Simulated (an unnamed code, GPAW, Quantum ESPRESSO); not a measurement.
# Bands by layer and vacuum level of trilayer P

Wanted: the bands by layer, the work function or ionisation potential, and valence spectra of trilayer P.

Method: DFT, LDA, plane-wave PAW, default files, scalar-relativistic, in the first sound run; inputs show where later runs differ, in the unnamed code, Quantum ESPRESSO 7.5 and GPAW 26.7.0.

### Step 1. The structure

The structure is orthorhombic, space group Cmce (No. 64). Conventional cell: a = 3.316 Å, b = 10.484 Å, c = 4.379 Å, α = 90.00°, β = 90.00°, γ = 90.00°. P has 3 P at 2.22 to 2.24 Å nearest.

### Step 2. The crystal that the slab is cut from

The crystal itself, as given and without relaxation, is the reference for what the surface changes.

input.yaml reads:

```yaml
crystal:
  lattice:
    - [1.6582, -5.242, 0.0]
    - [1.6582, 5.242, 0.0]
    - [0.0, 0.0, 4.3793]
  atoms:
    - { symbol: P, position: [0.39838, 0.60162, 0.41932] }
    - { symbol: P, position: [0.10162, 0.89838, 0.91932] }
    - { symbol: P, position: [0.60162, 0.39838, 0.58068] }
    - { symbol: P, position: [0.89838, 0.10162, 0.08068] }
kpoints:
  mp_grid: { grid: [8, 8, 6] }
scf:
  occupations: { method: fermi_dirac, width: 0.02 }
  n_extra_bands: 12
hamiltonian:
  xc: lda
  pseudopotentials: { kind: paw }
output:
  forces: true
  stress: true
  efg: { contact_densities: true }
  dos:
    projected: true
    de: 0.05
    e_range: [-30, 12]
    nscf_kmesh: { grid: [12, 12, 10] }
```

Run with:

```console
$ dft run input.yaml --threads 4 --pin off --max-ram 12288MiB --backend cpu --events-out ev --progress --plain --runs-dir out
```

Numbers of over 12 decimals in the logs are rounded to 6 here.

The log of the run:

```text
scf.n_extra_bands = 12 over 10 filled bands (N_el = 20.0): the run solves 22 bands
Engine: dft, x86_64-unknown-linux-gnu
Pseudopotentials: kind: paw
Pseudopotential: P, paw, valence charge 5, recommended cutoff 420 eV (normal), P.paw
Functional definition: SPW92
  exchange = slater_x
  correlation = pw_c
Crystal: 4 atoms, lattice volume = 76.132 Å³
Basis set: ecut = 420 eV, 1491 PW (Γ)
Bands: 22, of which v1, the nominal top of the filled ones, is band 10 counted from 1 (9 counted from 0)
Symmetry: 8 space group operations
Space group: Cmce (ITA 64), of the structure as read, at distance tolerance 4.2e-5 Å
k-points: 84 of 384
Non-local potential: P, projectors of the file, l = 0: 2, l = 1: 2, l = 2: 2
PAW form: soft (Blöchl's): semilocal exchange-correlation on the pseudo side does not see the compensation charge
PAW frozen core: P, regenerated for the run's functional, and the local potential with it (the file was generated under x = pbe(κ = 0.804, μ = 0.219515), c = pbe(β = 0.066725))
PAW one-centre angular grid: P, 110 points (default); XC on 64 Gauss nodes
Initial density: superposition of atomic densities (neutral atoms: chi_scale 0, normalization atom), corrected by the library's trained network
Initial wavefunctions: pseudopotential atomic-orbital guess
Functional: x = slater, c = lda
SCF iter   1: F=—  HF=-2903.781972 eV  |F-HF|=—  |Δ(HF+E_count)|=         —  Δρ=4.72e-3  dr2=8.87e-3  ethr=1.77e-3  ⟨swp⟩=7.5  Hψ=12260  notcnv=0  defer=65
preconditioner: auto → Kerker (q_TF=auto, 2.183 Å⁻¹)  [metal: Δε(μ)=0.037 eV  Ē_g=12.182 eV  σ=0.020 eV  W_gap=0.42  n_scr=12 (ndim 8)  ℏωp=19.0 eV  f_vac=0.000  D(μ)=0.30/eV (n_scr^D=0)]
SCF iter   2: F=—  HF=-2903.780682 eV  |F-HF|=—  |Δ(HF+E_count)|=   1.29e-3  Δρ=2.77e-3  dr2=3.25e-3  ethr=4.44e-5  ⟨swp⟩=2.3  Hψ=3521  notcnv=0  defer=426
SCF iter   3: F=—  HF=-2903.780430 eV  |F-HF|=—  |Δ(HF+E_count)|=   2.51e-4  Δρ=3.44e-4  dr2=2.15e-4  ethr=1.62e-5  ⟨swp⟩=2.6  Hψ=2445  notcnv=0  defer=432
SCF iter   4: F=—  HF=-2903.780398 eV  |F-HF|=—  |Δ(HF+E_count)|=   3.23e-5  Δρ=1.81e-4  dr2=6.36e-5  ethr=1.08e-6  ⟨swp⟩=2.2  Hψ=1763  notcnv=0  defer=432
SCF iter   5: F=—  HF=-2903.780387 eV  |F-HF|=—  |Δ(HF+E_count)|=   1.07e-5  Δρ=3.83e-5  dr2=1.80e-6  ethr=3.18e-7  ⟨swp⟩=2.2  Hψ=1927  notcnv=0  defer=432
SCF iter   6: F=—  HF=-2903.780387 eV  |F-HF|=—  |Δ(HF+E_count)|=   5.34e-7  Δρ=1.34e-5  dr2=1.36e-7  ethr=9.00e-9  ⟨swp⟩=2.7  Hψ=2431  notcnv=0  defer=432
SCF iter   7: F=-2903.780387 eV  HF=-2903.780387 eV  |F-HF|=7.99e-10  |Δ(HF+E_count)|=   2.97e-8  Δρ=1.99e-6  dr2=4.14e-9  ethr=5.00e-10  ⟨swp⟩=11.0  Hψ=10719  notcnv=0
SCF 1 converged in 7 iterations: F = -2903.780387 eV  dr2 = 4.14e-9
  greatest PAW one-centre occupation: 0.807 electrons in one spin orbital (limit 2), on the P atom at site 3 (counted from 0), in its partial waves of l = 0
NSCF: frozen V_eff on 258 k-points
SCF converged after 7 iterations
Free energy (F): -2903.780387 eV
Harris-Foulkes:  -2903.780387 eV  (|F-HF|=7.99e-10)
Internal energy: -2903.780027 eV  (E = F + TS)
E sigma→0 (E₀):  -2903.780207 eV
Entropy (-TS):   -0.000360 eV (-0.090 meV/atom)
Fermi energy:    7.502793 eV
--- Per-component energies (eV) ---
  E_band       = 13.465149
  E_kinetic    = 281.108236
  E_local      = -282.588446  (includes V_loc(G=0)·N_el)
  E_nonlocal   = 140.927330
  E_hartree    = 74.888949
  E_xc         = -243.975002
  E_vxc        = -242.594310  (∫ρ·V_xc dr)
  E_paw        = -2160.107648  (= ΣΔE_a)
  E_vpaw       = -33.165547  (= ΣTr[D̂ρ^β])
  E_aug_tail   = 0.000013  (compensation charges beyond the density's cutoff)
  E_ewald      = -714.502864
  E_core_change = 0.469406  (= ΣΔE_core)
  E_smearing   = -0.000360  (= −TS)
  E_closure    = 0.000000  (closes the sum)
  Σ components = -2903.780387   (vs F -2903.780387, Δ=0.00e0)
--- Forces (eV/Å), atoms counted from 1 ---
  atom   1  P      0.00000000     0.01582878    -0.02025394
  atom   2  P      0.00000000    -0.01582878    -0.02025394
  atom   3  P      0.00000000    -0.01582878     0.02025394
  atom   4  P      0.00000000     0.01582878     0.02025394
  max |Σ_I F_I| component: 3.47e-18 eV/Å
--- Stress (GPa, compression-positive) ---
       -3.108106       0.000000       0.000000
        0.000000      -1.400399      -0.000000
        0.000000      -0.000000      -2.534811
  P = ⅓ Tr σ = -2.3478 GPa (-23.478 kbar)
--- PAW observables at the nuclei: V_zz in 10²¹ V/m², potentials from the cell's mean, atoms counted from 1 ---
  atom   1  P  V_zz =    -7.316457   η = 0.0394   by run symmetry: allowed
            electrostatic potential = -1493.266571 V   contact ρ = 15886.930550 e/Å³
  atom   2  P  V_zz =    -7.316457   η = 0.0394   by run symmetry: allowed
            electrostatic potential = -1493.266571 V   contact ρ = 15886.930550 e/Å³
  atom   3  P  V_zz =    -7.316457   η = 0.0394   by run symmetry: allowed
            electrostatic potential = -1493.266571 V   contact ρ = 15886.930550 e/Å³
  atom   4  P  V_zz =    -7.316457   η = 0.0394   by run symmetry: allowed
            electrostatic potential = -1493.266571 V   contact ρ = 15886.930550 e/Å³
--- Band table (eV; the first three rows and the last of 84) ---
  k-point 0: bands = [... 6 lower, 3.4178, 4.5828, 4.8990, 6.0869, 8.1429, 8.4897, 9.2584, 10.4250, ... 8 higher]
  k-point 1: bands = [... 6 lower, 3.5352, 4.8541, 5.1894, 5.6409, 8.4989, 9.0408, 9.2888, 10.1131, ... 8 higher]
  k-point 2: bands = [... 6 lower, 3.8587, 4.6642, 4.6971, 6.7876, 8.5175, 8.8810, 9.7722, 10.7617, ... 8 higher]
  k-point 83: bands = [... 6 lower, 4.8804, 4.8804, 5.8110, 5.8110, 8.7714, 8.7714, 9.9468, 9.9468, ... 8 higher]
```

It took 4.8 s on 4 threads of Intel Xeon Platinum 8488C (Sapphire Rapids), shared host; peak memory 0.52 GiB.

The column dr2 measures how far the density is from self-consistency, as an energy; F and HF (Harris–Foulkes) agree once it is small.

This step gave:

```
free energy                                    : -2903.7804 eV
energy at zero smearing                        : -2903.7802 eV
Fermi energy                                   : 7.503 eV
symmetry operations                            : 8
pressure                                       : -2.348 GPa
zero of energy                                 : Fermi level
share of occupied states in no projected shell : 0.016 of the occupied states in the window
DOS at the Fermi level                         : 0.0401 states/eV/cell
```

Maxima picked by a test of local sharpness, so broad peaks and shoulders can be missing; peaks within 0.45 eV of a curve's cut are left out. Valence peaks, by row:

| photon energy (eV) | binding energy (eV) | height (% of the maximum within 13 eV) | main shell | its share (%) |
| --- | --- | --- | --- | --- |
| 21.2 | 9.75 | 36.59 | P 3p | 77.06 |
| 21.2 | 5.6 | 95.37 | P 3p | 97.25 |
| 21.2 | 3.6 | 100 | P 3p | 97.49 |
| 21.2 | 1.8 | 95.34 | P 3p | 96.32 |
| 40.8 | 12.95 | 88.38 | P 3s | 86.56 |
| 40.8 | 9.75 | 98.42 | P 3s | 78.34 |
| 40.8 | 5.55 | 93.19 | P 3p | 73.61 |
| 40.8 | 3.6 | 95.42 | P 3p | 76.18 |
| 40.8 | 1.8 | 100 | P 3p | 68.47 |
| 600 | 12.95 | 90.12 | P 3s | 87.07 |
| 600 | 9.75 | 100 | P 3s | 79.08 |
| 600 | 5.55 | 92.52 | P 3p | 72.73 |
| 600 | 3.6 | 94.62 | P 3p | 75.37 |
| 600 | 1.8 | 99.51 | P 3p | 67.5 |
| 1487 | 12.95 | 94.92 | P 3s | 94.22 |
| 1487 | 9.8 | 100 | P 3s | 90.17 |
| 1487 | 5.5 | 60.66 | P 3p | 51.43 |
| 1487 | 3.6 | 60.17 | P 3p | 55.85 |
| 1487 | 1.8 | 68.51 | P 3s | 53.8 |
| 5415 | 12.95 | 98.06 | P 3s | 98.53 |
| 5415 | 9.8 | 100 | P 3s | 97.43 |
| 5415 | 5.4 | 40.5 | P 3s | 80.85 |
| 5415 | 4.2 | 37.09 | P 3s | 77.95 |
| 5415 | 3.65 | 37.58 | P 3s | 76.67 |
| 5415 | 1.8 | 48.11 | P 3s | 82.77 |

Recipe: projected DOS times atomic cross section and asymmetry factor (linear light, 30° from the polarisation), occupied states only, Fermi edge at 20 K, a Lorentzian width of 0.2 eV growing by 0.03 eV per eV of binding energy, and a resolution of 0.3 eV. Curves are cut 10 eV under the photon energy, above any shell that the free atom's threshold puts out of reach, or at the lower edge of the window: 11.2 eV at 21.2 eV, 17.4 eV at 40.8 eV, 17.4 eV at 600 eV, 17.4 eV at 1486.7 eV and 17.4 eV at 5414.7 eV. Matrix elements of the solid and inelastic losses aren't modelled, nor non-dipole terms, which matter above 3 keV.

Share of each shell in the spectrum's area (%), by photon energy:

| shell | 21.2 eV | 40.8 eV | 600 eV | 1486.7 eV | 5414.7 eV |
| --- | --- | --- | --- | --- | --- |
| P 3s | 5.8 | 55.3 | 56.4 | 75.8 | 92.8 |
| P 3p | 94.2 | 44.7 | 43.6 | 24.2 | 7.2 |

The DOS rests on a finite mesh, so a small value at the Fermi level is uncertain. At the Fermi level the DOS is 0.04 states/eV a cell, a small value.

(Part 1 of 8 ends here.)

[Logs are printed without paths, hosts, clocks, repeated set-up lines and the standing remarks that a program may print on its own settings, such as how far it seeks lower states.]

[Hosts, paths, dates, database ids (printed as entryN), source tags and the programs' standing remarks are cut or masked in the printed files.]

[Maps of the electrostatic potential energy from the unnamed code leave out the sawtooth potential of an applied field or a dipole correction, so their vacuum need not be flat; work functions include it.]
